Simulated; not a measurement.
**Quasi-harmonic thermodynamics of BeSe (F-43m)**

Wanted: α(T), C_P(T) and B(T) of BeSe in the quasi-harmonic approximation.

Measurements to reproduce:
- bulk modulus 92 GPa near room temperature (given in “High-Throughput Prediction of Finite-Temperature Properties using the Quasi-Harmonic Approximation”, 2016, arXiv:1603.06924)

Method: DFT RPBE, scalar-relativistic, plane waves, PAW.

The database entry behind the starting cell differs from later determinations by our own check (about 1.3 % short), so it need not match the best structure at ambient conditions.

## (1) The structure

Symmetry: F-43m, No. 216, cubic system. Conventional cell: a = 5.070 Å, b = 5.070 Å, c = 5.070 Å, α = 90.00°, β = 90.00°, γ = 90.00°. Nearest to Be lie 4 Se at 2.20 Å. Se has 4 Be at 2.20 Å nearest. Farther neighbours and most contacts between anions are not listed.

As a file:

```cif
data_structure
_symmetry_space_group_name_H-M 'P 1'
_symmetry_Int_Tables_number 1
_cell_length_a 3.5850
_cell_length_b 3.5850
_cell_length_c 3.5850
_cell_angle_alpha 60.000
_cell_angle_beta 60.000
_cell_angle_gamma 60.000
_cell_volume 32.58
loop_
_atom_site_label
_atom_site_type_symbol
_atom_site_fract_x
_atom_site_fract_y
_atom_site_fract_z
_atom_site_occupancy
Be1 Be 0.00000 0.00000 0.00000 1
Se2 Se 0.25000 0.25000 0.25000 1
```

## (2) Probe on a coarse mesh

A cheap single point shows whether the cell is a metal or an insulator and how far it is from rest; that sets the k-mesh and the occupations of what follows.

Input file input.yaml:

```yaml
crystal:
  lattice:
    - [0.0, 2.535, 2.535]
    - [2.535, 0.0, 2.535]
    - [2.535, 2.535, 0.0]
  atoms:
    - { symbol: Be, position: [0.0, 0.0, 0.0] }
    - { symbol: Se, position: [0.25, 0.25, 0.25] }
kpoints:
  mp_grid: { grid: [6, 6, 6] }
hamiltonian:
  xc: rpbe
scf:
  occupations: { method: gaussian, width: 0.1 }
output:
  forces: true
  stress: true
  eigenvalues: true
```

On the command line:

```
$ dft run input.yaml --threads 2 --pin off --max-ram 5120MiB --backend cpu --events-out ev --progress --plain --runs-dir out
```

Numbers of over 12 decimals in the logs are rounded to 6 here.

The program printed:

```text
Engine: dft, x86_64-unknown-linux-gnu
Pseudopotentials: kind: paw
Pseudopotential: Be, paw, valence charge 2, recommended cutoff 420 eV (normal), Be.paw
Pseudopotential: Se, paw, valence charge 16, recommended cutoff 420 eV (normal), Se.paw
Functional definition: RPBE
  parameter kappa = 0.804
  parameter beta = 0.066725
  exchange = rpbe_x(kappa = kappa, mu = beta*pi^2/3)
  correlation = pbe_c(beta = beta)
Crystal: 2 atoms, lattice volume = 32.581 Å³
Basis set: ecut = 420 eV, 609 PW (Γ), exchange–correlation on 48×48×48 points (8 copies of the dense FFT grid, shifted against one another)
Bands: 13, of which v1, the nominal top of the filled ones, is band 9 counted from 1 (8 counted from 0)
Symmetry: 24 space group operations
Space group: F-43m (ITA 216), of the structure as read, at distance tolerance 3.2e-5 Å
k-points: 16 of 216 (time reversal used)
Non-local potential: Be, projectors of the file, l = 0: 2, l = 1: 2, l = 2: 1
Non-local potential: Se, projectors of the file, l = 0: 2, l = 1: 2, l = 2: 3, l = 3: 1
PAW form: soft (Blöchl's): semilocal exchange-correlation on the pseudo side does not see the compensation charge
PAW frozen core: Be, regenerated for the run's functional, and the local potential with it (the file was generated under x = pbe(κ = 0.804, μ = 0.219515), c = pbe(β = 0.066725))
PAW frozen core: Se, regenerated for the run's functional, and the local potential with it (the file was generated under x = pbe(κ = 0.804, μ = 0.219515), c = pbe(β = 0.066725))
PAW one-centre angular grid: Be, 110 points (default); XC on 64 Gauss nodes
PAW one-centre angular grid: Se, 590 points (default); XC on 64 Gauss nodes
Initial density: superposition of atomic densities (neutral atoms: chi_scale 0, normalization atom), corrected by the library's trained network
Initial wavefunctions: pseudopotential atomic-orbital guess
Functional: x = rpbe, c = pbe(β = 0.066725)
SCF iter   1: F=—  HF=-5570.300093 eV  |F-HF|=—  |Δ(HF+E_count)|=         —  Δρ=1.72e-3  dr2=5.77e-4  ethr=1.77e-3  ⟨swp⟩=5.2  Hψ=1230  notcnv=0
preconditioner: auto → none  [insulator: Δε(μ)=2.627 eV  Ē_g=12.467 eV  σ=0.100 eV  W_gap=1.00  n_scr=8 (ndim 8)  ℏωp=18.4 eV  f_vac=0.008  D(μ)=0.00/eV (n_scr^D=0)  ε∞_Penn≈3.2]
SCF iter   2: F=—  HF=-5570.300137 eV  |F-HF|=—  |Δ(HF+E_count)|=   4.42e-5  Δρ=1.09e-3  dr2=1.99e-4  ethr=3.21e-6  ⟨swp⟩=2.0  Hψ=479  notcnv=0
SCF iter   3: F=—  HF=-5570.300180 eV  |F-HF|=—  |Δ(HF+E_count)|=   4.33e-5  Δρ=4.26e-4  dr2=2.87e-5  ethr=1.11e-6  ⟨swp⟩=2.1  Hψ=269  notcnv=0
SCF iter   4: F=—  HF=-5570.300245 eV  |F-HF|=—  |Δ(HF+E_count)|=   6.50e-5  Δρ=7.41e-5  dr2=2.68e-6  ethr=1.59e-7  ⟨swp⟩=2.0  Hψ=265  notcnv=0
iter 5 did not close the SCF: its close was put off for the readings that it lacked (scf_convergence_deferred on its scf_iter line)
SCF iter   5: F=-5570.300245 eV  HF=-5570.300245 eV  |F-HF|=6.23e-9  |Δ(HF+E_count)|=   4.30e-7  Δρ=1.17e-5  dr2=4.24e-8  ethr=1.49e-8  ⟨swp⟩=2.0  Hψ=272  notcnv=0
SCF iter   6: F=-5570.300245 eV  HF=-5570.300245 eV  |F-HF|=3.66e-10  |Δ(HF+E_count)|=   2.02e-8  Δρ=3.48e-6  dr2=4.16e-9  ethr=2.35e-10  ⟨swp⟩=2.2  Hψ=720  notcnv=0
SCF 1 converged in 6 iterations: F = -5570.300245 eV  dr2 = 4.16e-9
  greatest PAW one-centre occupation: 1.000 electrons in one spin orbital (limit 2), on the Se atom at site 1 (counted from 0), in its partial waves of l = 2
SCF converged after 6 iterations
Free energy (F): -5570.300245 eV
Harris-Foulkes:  -5570.300245 eV  (|F-HF|=3.66e-10)
Internal energy: -5570.300245 eV  (E = F + TS)
E sigma→0 (E₀):  -5570.300245 eV
Fermi energy:    8.967574 eV
--- Per-component energies (eV) ---
  E_band       = -372.716093
  E_kinetic    = 140.534551
  E_local      = -2478.657399  (includes V_loc(G=0)·N_el)
  E_nonlocal   = -593.788385
  E_hartree    = 1229.032695
  E_xc         = -124.885464
  E_vxc        = -119.890900  (∫ρ·V_xc dr)
  E_paw        = -1976.539907  (= ΣΔE_a)
  E_vpaw       = 221.019198  (= ΣTr[D̂ρ^β])
  E_aug_tail   = -0.000578  (compensation charges beyond the density's cutoff)
  E_ewald      = -1765.714693
  E_core_change = -0.281065  (= ΣΔE_core)
  E_smearing   = -0.000000  (= −TS)
  E_closure    = 0.000000  (closes the sum)
  Σ components = -5570.300245   (vs F -5570.300245, Δ=0.00e0)
--- Forces (eV/Å), atoms counted from 1 ---
  atom   1  Be     0.00000000    -0.00000000     0.00000000
  atom   2  Se    -0.00000000    -0.00000000    -0.00000000
  max |Σ_I F_I| component: 3.20e-16 eV/Å
--- Stress (GPa, compression-positive) ---
        7.581903       0.000000      -0.000000
        0.000000       7.581903       0.000000
       -0.000000       0.000000       7.581903
  P = ⅓ Tr σ = 7.5819 GPa (75.819 kbar)
--- Band table (eV; the first three rows and the last of 16) ---
  k-point 0: bands = [... 5 lower, -6.4160, 7.6488, 7.6488, 7.6488, 12.4813, 12.7078, 12.7078, 12.7078]
  k-point 1: bands = [... 5 lower, -6.1295, 5.5667, 7.2821, 7.2821, 12.4364, 13.2935, 13.2935, 14.8829]
  k-point 2: bands = [... 5 lower, -5.4241, 2.8686, 6.7317, 6.7317, 12.2847, 13.7547, 13.7547, 17.4782]
  k-point 15: bands = [... 5 lower, -4.4265, 2.7599, 4.0468, 4.3182, 12.3489, 13.6848, 16.8736, 17.5857]
```

It took 0.46 s on 2 threads of Intel Xeon 6975P-C (Granite Rapids), shared host; peak memory 0.33 GiB.

Reading the cycles: dr2 is the Hartree energy of the density residual (eV), the measure of convergence; HF is the Harris–Foulkes estimate of the energy, which meets the free energy F at convergence.

A gap read on the k-mesh alone can miss the band edges.

This step gave:

```yaml
pressure: 7.582 GPa
gap_on_the_k_mesh: 2.638 eV
volume_per_atom: 16.29 Å³
```

The start is under 7.6 GPa at this level and looks like an insulator or semiconductor on this mesh.

## (3) Finding the static equilibrium

Phonons are second derivatives about a minimum, so cell and atoms are relaxed first, inside the symmetry of the start.

input.yaml, the sections that differ from step 2:

```yaml
kpoints:
  mp_grid: { grid: [8, 8, 8] }
scf:
  occupations: { method: gaussian, width: 0.02 }
output:
  forces: true
  stress: true
  eigenvalues: true
  write_density: true
  write_potential: true
  elf: true
  volumetric_format: npy
relax:
  adjacent_minimum: "off"
  f_tol: 0.005
  max_steps: 80
  cell: { stress_tol: 0.05 }
# crystal, hamiltonian: as in step 2
```

The program printed:

```text
[...]
Crystal: 2 atoms, lattice volume = 32.581 Å³
Basis set: ecut = 420 eV, 609 PW (Γ), exchange–correlation on 48×48×48 points (8 copies of the dense FFT grid, shifted against one another)
Bands: 13, of which v1, the nominal top of the filled ones, is band 9 counted from 1 (8 counted from 0)
Symmetry: 24 space group operations
[...]
k-points: 29 of 512 (time reversal used)
[...]
SCF iter   1: F=—  HF=-5570.304216 eV  |F-HF|=—  |Δ(HF+E_count)|=         —  Δρ=1.71e-3  dr2=5.22e-4  ethr=1.77e-3  ⟨swp⟩=6.3  Hψ=2372  notcnv=0
[...]
SCF iter   6: F=-5570.304389 eV  HF=-5570.304389 eV  |F-HF|=6.48e-10  |Δ(HF+E_count)|=   1.72e-8  Δρ=2.66e-6  dr2=2.41e-9  ethr=2.23e-10  ⟨swp⟩=4.9  Hψ=1915  notcnv=0
SCF 1 converged in 6 iterations: F = -5570.304389 eV  dr2 = 2.41e-9
[...]
relax step   1: F+E_penalty+E_count = -5570.30438904 eV  Δ(F+E_penalty+E_count) = +0.000e0 eV  max|allowed force component| = 1.902e-16 eV/Å  Δτ_max = 0.0000 Å  P = +7.537 GPa  Ω = 32.581 Å³  (6 SCF iters, dr2 threshold 1.00e-7 eV, accepted)
Crystal: 2 atoms, lattice volume = 34.838 Å³
Basis set: ecut = 420 eV, 701 PW (Γ), exchange–correlation on 48×48×48 points (8 copies of the dense FFT grid, shifted against one another)
[...]
iter 1 solved again at ethr=6.25e-5 eV; its pass at ethr=3.10e-3 eV (dr2=1.13e-2 eV) is discarded
[...]
SCF iter   6: F=-5570.366893 eV  HF=-5570.366893 eV  |F-HF|=4.70e-9  |Δ(HF+E_count)|=   1.17e-6  Δρ=2.43e-6  dr2=1.45e-9  ethr=1.11e-9  ⟨swp⟩=10.7  Hψ=3309  notcnv=0
SCF 2 converged in 6 iterations: F = -5570.366893 eV  dr2 = 1.45e-9
  Residual-converged pass: ⟨swp⟩=1.0  Hψ=494  notcnv=0  max |occ|·‖R‖ = 7.0e-9 eV (tolerance 1.0e-8 eV)  dr2=1.45e-9  dr2_onsite=1.33e-8  max |Δocc| = 0.0e0
relax step   2: F+E_penalty+E_count = -5570.36689346 eV  Δ(F+E_penalty+E_count) = -6.250e-2 eV  max|allowed force component| = 6.838e-17 eV/Å  Δτ_max = 0.0000 Å  P = +1.670 GPa  Ω = 34.838 Å³  energy of the carried Pulay correction = -1.896e-4 eV  (6 SCF iters, dr2 threshold 2.00e-7 eV, accepted)
Crystal: 2 atoms, lattice volume = 35.538 Å³
Basis set: ecut = 420 eV, 725 PW (Γ), exchange–correlation on 48×48×48 points (8 copies of the dense FFT grid, shifted against one another)
[...]
SCF iter   5: F=-5570.370854 eV  HF=-5570.370854 eV  |F-HF|=1.09e-7  |Δ(HF+E_count)|=   7.24e-7  Δρ=1.25e-5  dr2=3.92e-8  ethr=1.11e-9  ⟨swp⟩=10.3  Hψ=3352  notcnv=0
SCF 3 converged in 5 iterations: F = -5570.370854 eV  dr2 = 3.92e-8
relax step   3: F+E_penalty+E_count = -5570.37085399 eV  Δ(F+E_penalty+E_count) = -3.961e-3 eV  max|allowed force component| = 4.106e-17 eV/Å  Δτ_max = 0.0000 Å  P = +0.191 GPa  Ω = 35.538 Å³  energy of the carried Pulay correction = -2.459e-4 eV  (5 SCF iters, dr2 threshold 2.00e-7 eV, accepted)
[...]
relax step   4: F+E_penalty+E_count = -5570.37090378 eV  Δ(F+E_penalty+E_count) = -4.979e-5 eV  max|allowed force component| = 3.816e-17 eV/Å  Δτ_max = 0.0000 Å  P = +0.006 GPa  Ω = 35.631 Å³  energy of the carried Pulay correction = -2.532e-4 eV  (3 SCF iters, dr2 threshold 9.07e-8 eV, accepted)
Basis set: ecut = 420 eV, 725 PW (Γ), exchange–correlation on 50×50×50 points (8 copies of the dense FFT grid, shifted against one another)
[...]
SCF iter   8: F=-5570.371230 eV  HF=-5570.371230 eV  |F-HF|=5.46e-12  |Δ(HF+E_count)|=  8.09e-11  Δρ=6.37e-8  dr2=2.62e-12  ethr=1.00e-12  ⟨swp⟩=5.0  Hψ=1377  notcnv=0
SCF 5 converged in 8 iterations: F = -5570.371230 eV  dr2 = 2.62e-12
relax step   5: F+E_penalty+E_count = -5570.37122980 eV  Δ(F+E_penalty+E_count) = -3.260e-4 eV  max|allowed force component| = 4.049e-17 eV/Å  Δτ_max = 0.0000 Å  P = +0.014 GPa  Ω = 35.631 Å³  stress off target by 1.44e-2 GPa  SCF on the basis re-selected at this cell (its energy is not comparable with the rows above)  (8 SCF iters)
basis re-selected at this cell: Δ(F+E_penalty+E_count) = -3.260e-4 eV, ΔP = +0.008 GPa vs the last step (what re-selecting the basis moved, of the pressure what is left beyond the Pulay correction that the steps carried, after the strain that the cell walked since its last selection, with what the two solves' SCF thresholds leave and, on support functions, any second-order correction that the steps lacked; it is no measure of the basis error at this ecutwfc). The dense FFT grid was sized anew with the basis: this SCF ran on 25×25×25 points, the steps before it on 24×24×24, so part of this shift can come from that change (see relax.cell in the input reference). [rest of the remark cut]
SCF converged after 8 iterations
Free energy (F): -5570.371230 eV
[...]
Internal energy: -5570.371230 eV  (E = F + TS)
E sigma→0 (E₀):  -5570.371230 eV
Fermi energy:    7.898306 eV
[...]
--- Stress (GPa, compression-positive) ---
        0.014379      -0.000000      -0.000000
       -0.000000       0.014379       0.000000
       -0.000000       0.000000       0.014379
  P = ⅓ Tr σ = 0.0144 GPa (0.144 kbar)
--- Band table (eV; the first three rows and the last of 29) ---
  k-point 0: bands = [... 5 lower, -7.0057, 6.4767, 6.4767, 6.4767, 10.6490, 11.5507, 11.5507, 11.5507]
  k-point 1: bands = [... 5 lower, -6.8630, 5.2345, 6.2829, 6.2829, 10.9792, 11.8785, 11.8785, 12.4882]
  k-point 2: bands = [... 5 lower, -6.4770, 3.2542, 5.8971, 5.8971, 10.9043, 12.4054, 12.4054, 14.6115]
  k-point 28: bands = [... 5 lower, -5.3258, 2.2514, 2.9384, 3.4263, 12.6771, 13.5420, 13.9583, 14.2626]
--- Relaxed structure (4 steps of the walk, 4 accepted, 1 SCFs on fresh bases) ---
  F+E_penalty+E_count = -5570.37122980 eV   max|allowed force component| = 4.049e-17 eV/Å   (the final SCF, on the basis selected at the relaxed cell)
  cell:  # Å, volume = 35.6305 Å³
    - [0, 2.611745, 2.611745]
    - [2.611745, 0, 2.611745]
    - [2.611745, 2.611745, 0]
  atoms:
    - { symbol: Be, position: [0, 0, 0] }
    - { symbol: Se, position: [0.25, 0.25, 0.25] }
```

The job ended after 4.5 s (2 threads; peak memory 0.37 GiB; 6 s of CPU time).

Step by step:

```csv
step,energy less that of the first step (eV),largest force component (eV/Å),pressure (GPa),volume (Å³)
1,0.0000,0.0000,7.54,32.58
2,-0.0625,0.0000,1.67,34.84
3,-0.0665,0.0000,0.19,35.54
4,-0.0665,0.0000,0.01,35.63
5*,-0.0668,0.0000,0.01,35.63
```

Relaxation steps marked * repeat the geometry before them on a plane-wave basis chosen anew for their cell, so energy and pressure can jump there.

The run keeps the 24 symmetry operations that it works with, so distortions that break them were not tested.

```csv
"conventional cell, symmetrised",before,after,change
a (Å),5.070,5.223,+3.0 %
b (Å),5.070,5.223,+3.0 %
c (Å),5.070,5.223,+3.0 %
volume (Å³/atom),16.29,17.82,+9.4 %
```

Final coordinates:

```cif
data_structure
_symmetry_space_group_name_H-M 'P 1'
_symmetry_Int_Tables_number 1
_cell_length_a 3.6936
_cell_length_b 3.6936
_cell_length_c 3.6936
_cell_angle_alpha 60.000
_cell_angle_beta 60.000
_cell_angle_gamma 60.000
_cell_volume 35.63
loop_
_atom_site_label
_atom_site_type_symbol
_atom_site_fract_x
_atom_site_fract_y
_atom_site_fract_z
_atom_site_occupancy
Be1 Be 0.00000 0.00000 0.00000 1
Se2 Se 0.25000 0.25000 0.25000 1
```

Numbers from this step:

```yaml
pressure: 0.01438 GPa
gap_on_the_k_mesh: 2.843 eV
volume_per_atom: 17.82 Å³
```

Electrostatic potential energy in the ac plane of a cell with a along [110], b along [-110] and c along [001] of the cube at fractional y = 0.500, with atoms of Be and Se within 0.2 Å of it. With pseudopotentials it is smooth inside the atoms' cores, unlike the true potential.

Ten even steps from '_' (-25 eV) to '@' (11 eV), each cell a mean:
```
@@@@@@@@@@@@@@@@@@@@@@@@@@@@@@@@@@@@@@@@@@
@@@@@@@@@@@@@@@@@@@@@@@@@@@@@@@@@@@@@@@@@@
@@@@@@@@@@@@@@@@@@@@@@@@@@@@@@@@@@@@@@@@@@
@@@@@@@@@@@@@@@@@@@@@@@@@@@@@@@@@@@@@@@@@@
@@@@@@%%######%%@@@@@@@@@@@@%%####%%@@@@@@
@@@@%%##--..--##@@@@@@@@@@%%++....++%%@@@@
@@@@%%++______++%%@@@@@@@@##::____::##@@@@
**##%%++..__..**%%##**##%%##--____--##%%##
--==**##++==++##**------==##**====**##==--
**====##%%%%%%##====****--**%%%%%%%%**--**
##++--##@@@@@@##--++##**==++%%@@@@%%++==**
++--++%%@@@@@@%%==--++==--##@@@@@@@@##--==
==++##@@@@@@@@@@##++====**%%@@@@@@@@%%**==
%%%%@@@@@@@@@@@@@@%%%%%%@@@@@@@@@@@@@@@@%%
```
Columns run along a (7.4 Å; values clipped at the 3rd and 97th percentile), rows up along c (5.2 Å), edges of the conventional cell, whose origin can differ from the input's. Atoms in or near the plane, at fractional coordinates: Be at (0.75, 0.50), Be at (0.25, 0.50), Se at (0.50, 0.25), Se at (0.00, 0.25).

Valence density in the ac plane of a cell with a along [110], b along [-110] and c along [001] of the cube at fractional y = 0.500, with atoms of Be and Se within 0.2 Å of it. It is the smooth field of the valence electrons, not physical close to the nuclei.

Ten steps, logarithmic in the rise over the least value, from '0' (0 e/Å³) to '9' (33 e/Å³), each cell a mean:
```
000000000000000000000
000000000000000000000
000000000000000000000
000000000000000000000
000000000000000000000
000000000000000000000
000000000000000000000
111100011111111001111
432110112344221001224
863110113687421001247
973100013798521001259
742100012476310000136
321000001232110000112
110000000111000000001
```
Columns run along a (7.4 Å), rows up along c (5.2 Å), edges of the conventional cell, whose origin can differ from the input's. Atoms in or near the plane, at fractional coordinates: Be at (0.75, 0.50), Be at (0.25, 0.50), Se at (0.50, 0.25), Se at (0.00, 0.25).

ELF in the ac plane of a cell with a along [110], b along [-110] and c along [001] of the cube at fractional y = 0.500, with atoms of Be and Se within 0.2 Å of it. It is the smooth field of the valence electrons, not physical close to the nuclei.

Ten even steps from '0' (0.01) to '9' (0.89), each cell a mean:
```
321000001233100000013
000000000000000000000
000011100000000110000
000122210000011221000
001223211000012332100
112111112111221111221
565300035655541001455
889720279888985005998
799952699978998338998
379963699735898448985
258842488523786236873
578620268756874114786
887410147888752002578
764100014677520000357
```
Columns run along a (7.4 Å), rows up along c (5.2 Å), edges of the conventional cell, whose origin can differ from the input's. Atoms in or near the plane, at fractional coordinates: Be at (0.75, 0.50), Be at (0.25, 0.50), Se at (0.50, 0.25), Se at (0.00, 0.25).

The relaxation ends with a pressure of 0.01 GPa.

## (4) A second relaxation

The relaxation is run once more from where the first one ended, as the script does after a large change of volume or of the gap, with mesh and occupations reviewed.

input.yaml, the sections that differ from step 3:

```yaml
crystal:
  lattice:
    - [0.0, 2.6117445393, 2.6117445393]
    - [2.6117445393, 0.0, 2.6117445393]
    - [2.6117445393, 2.6117445393, 0.0]
  atoms:
    - { symbol: Be, position: [0.0, 0.0, 0.0] }
    - { symbol: Se, position: [0.25, 0.25, 0.25] }
output:
  forces: true
  stress: true
  eigenvalues: true
# kpoints, hamiltonian, scf, relax: as in step 3
```

The program printed:

```text
[...]
Crystal: 2 atoms, lattice volume = 35.631 Å³
Basis set: ecut = 420 eV, 725 PW (Γ), exchange–correlation on 50×50×50 points (8 copies of the dense FFT grid, shifted against one another)
Bands: 13, of which v1, the nominal top of the filled ones, is band 9 counted from 1 (8 counted from 0)
Symmetry: 24 space group operations
[...]
k-points: 29 of 512 (time reversal used)
[...]
k-point 28: bands = [... 5 lower, -5.3259, 2.2514, 2.9384, 3.4263, 12.6770, 13.5420, 13.9583, 14.2625]
--- Relaxed structure (1 steps of the walk, 1 accepted, 1 SCFs on fresh bases) ---
[...]
cell:  # Å, volume = 35.6305 Å³
    - [0.0, 2.6117445393, 2.6117445393]
    - [2.6117445393, 0.0, 2.6117445393]
    - [2.6117445393, 2.6117445393, 0.0]
  atoms:
    - { symbol: Be, position: [0.0, 0.0, 0.0] }
    - { symbol: Se, position: [0.250000, 0.250000, 0.250000] }
[key lines of the parts left out:]
SCF converged after 4 iterations
Free energy (F): -5570.371230 eV
Fermi energy:    7.898301 eV
P = ⅓ Tr σ = 0.0144 GPa (0.144 kbar)
```

The job ended after 1.4 s (2 threads; peak memory 0.37 GiB; 1.8 s of CPU time).

Little changed from the start: no atom moved by 0.005 Å and no cell edge by 0.1 %.

This step gave:

```yaml
pressure: 0.01439 GPa
```

(Continued in part 2 of 3.)

[Logs are printed without paths, hosts, clocks, repeated set-up lines and the standing remarks that a program may print on its own settings, such as how far it seeks lower states.]

[Hosts, paths, dates, database ids (printed as entryN), source tags and the programs' standing remarks are cut or masked in the printed files.]

[A step with changed settings may run another functional than the one named; its input shows which.]
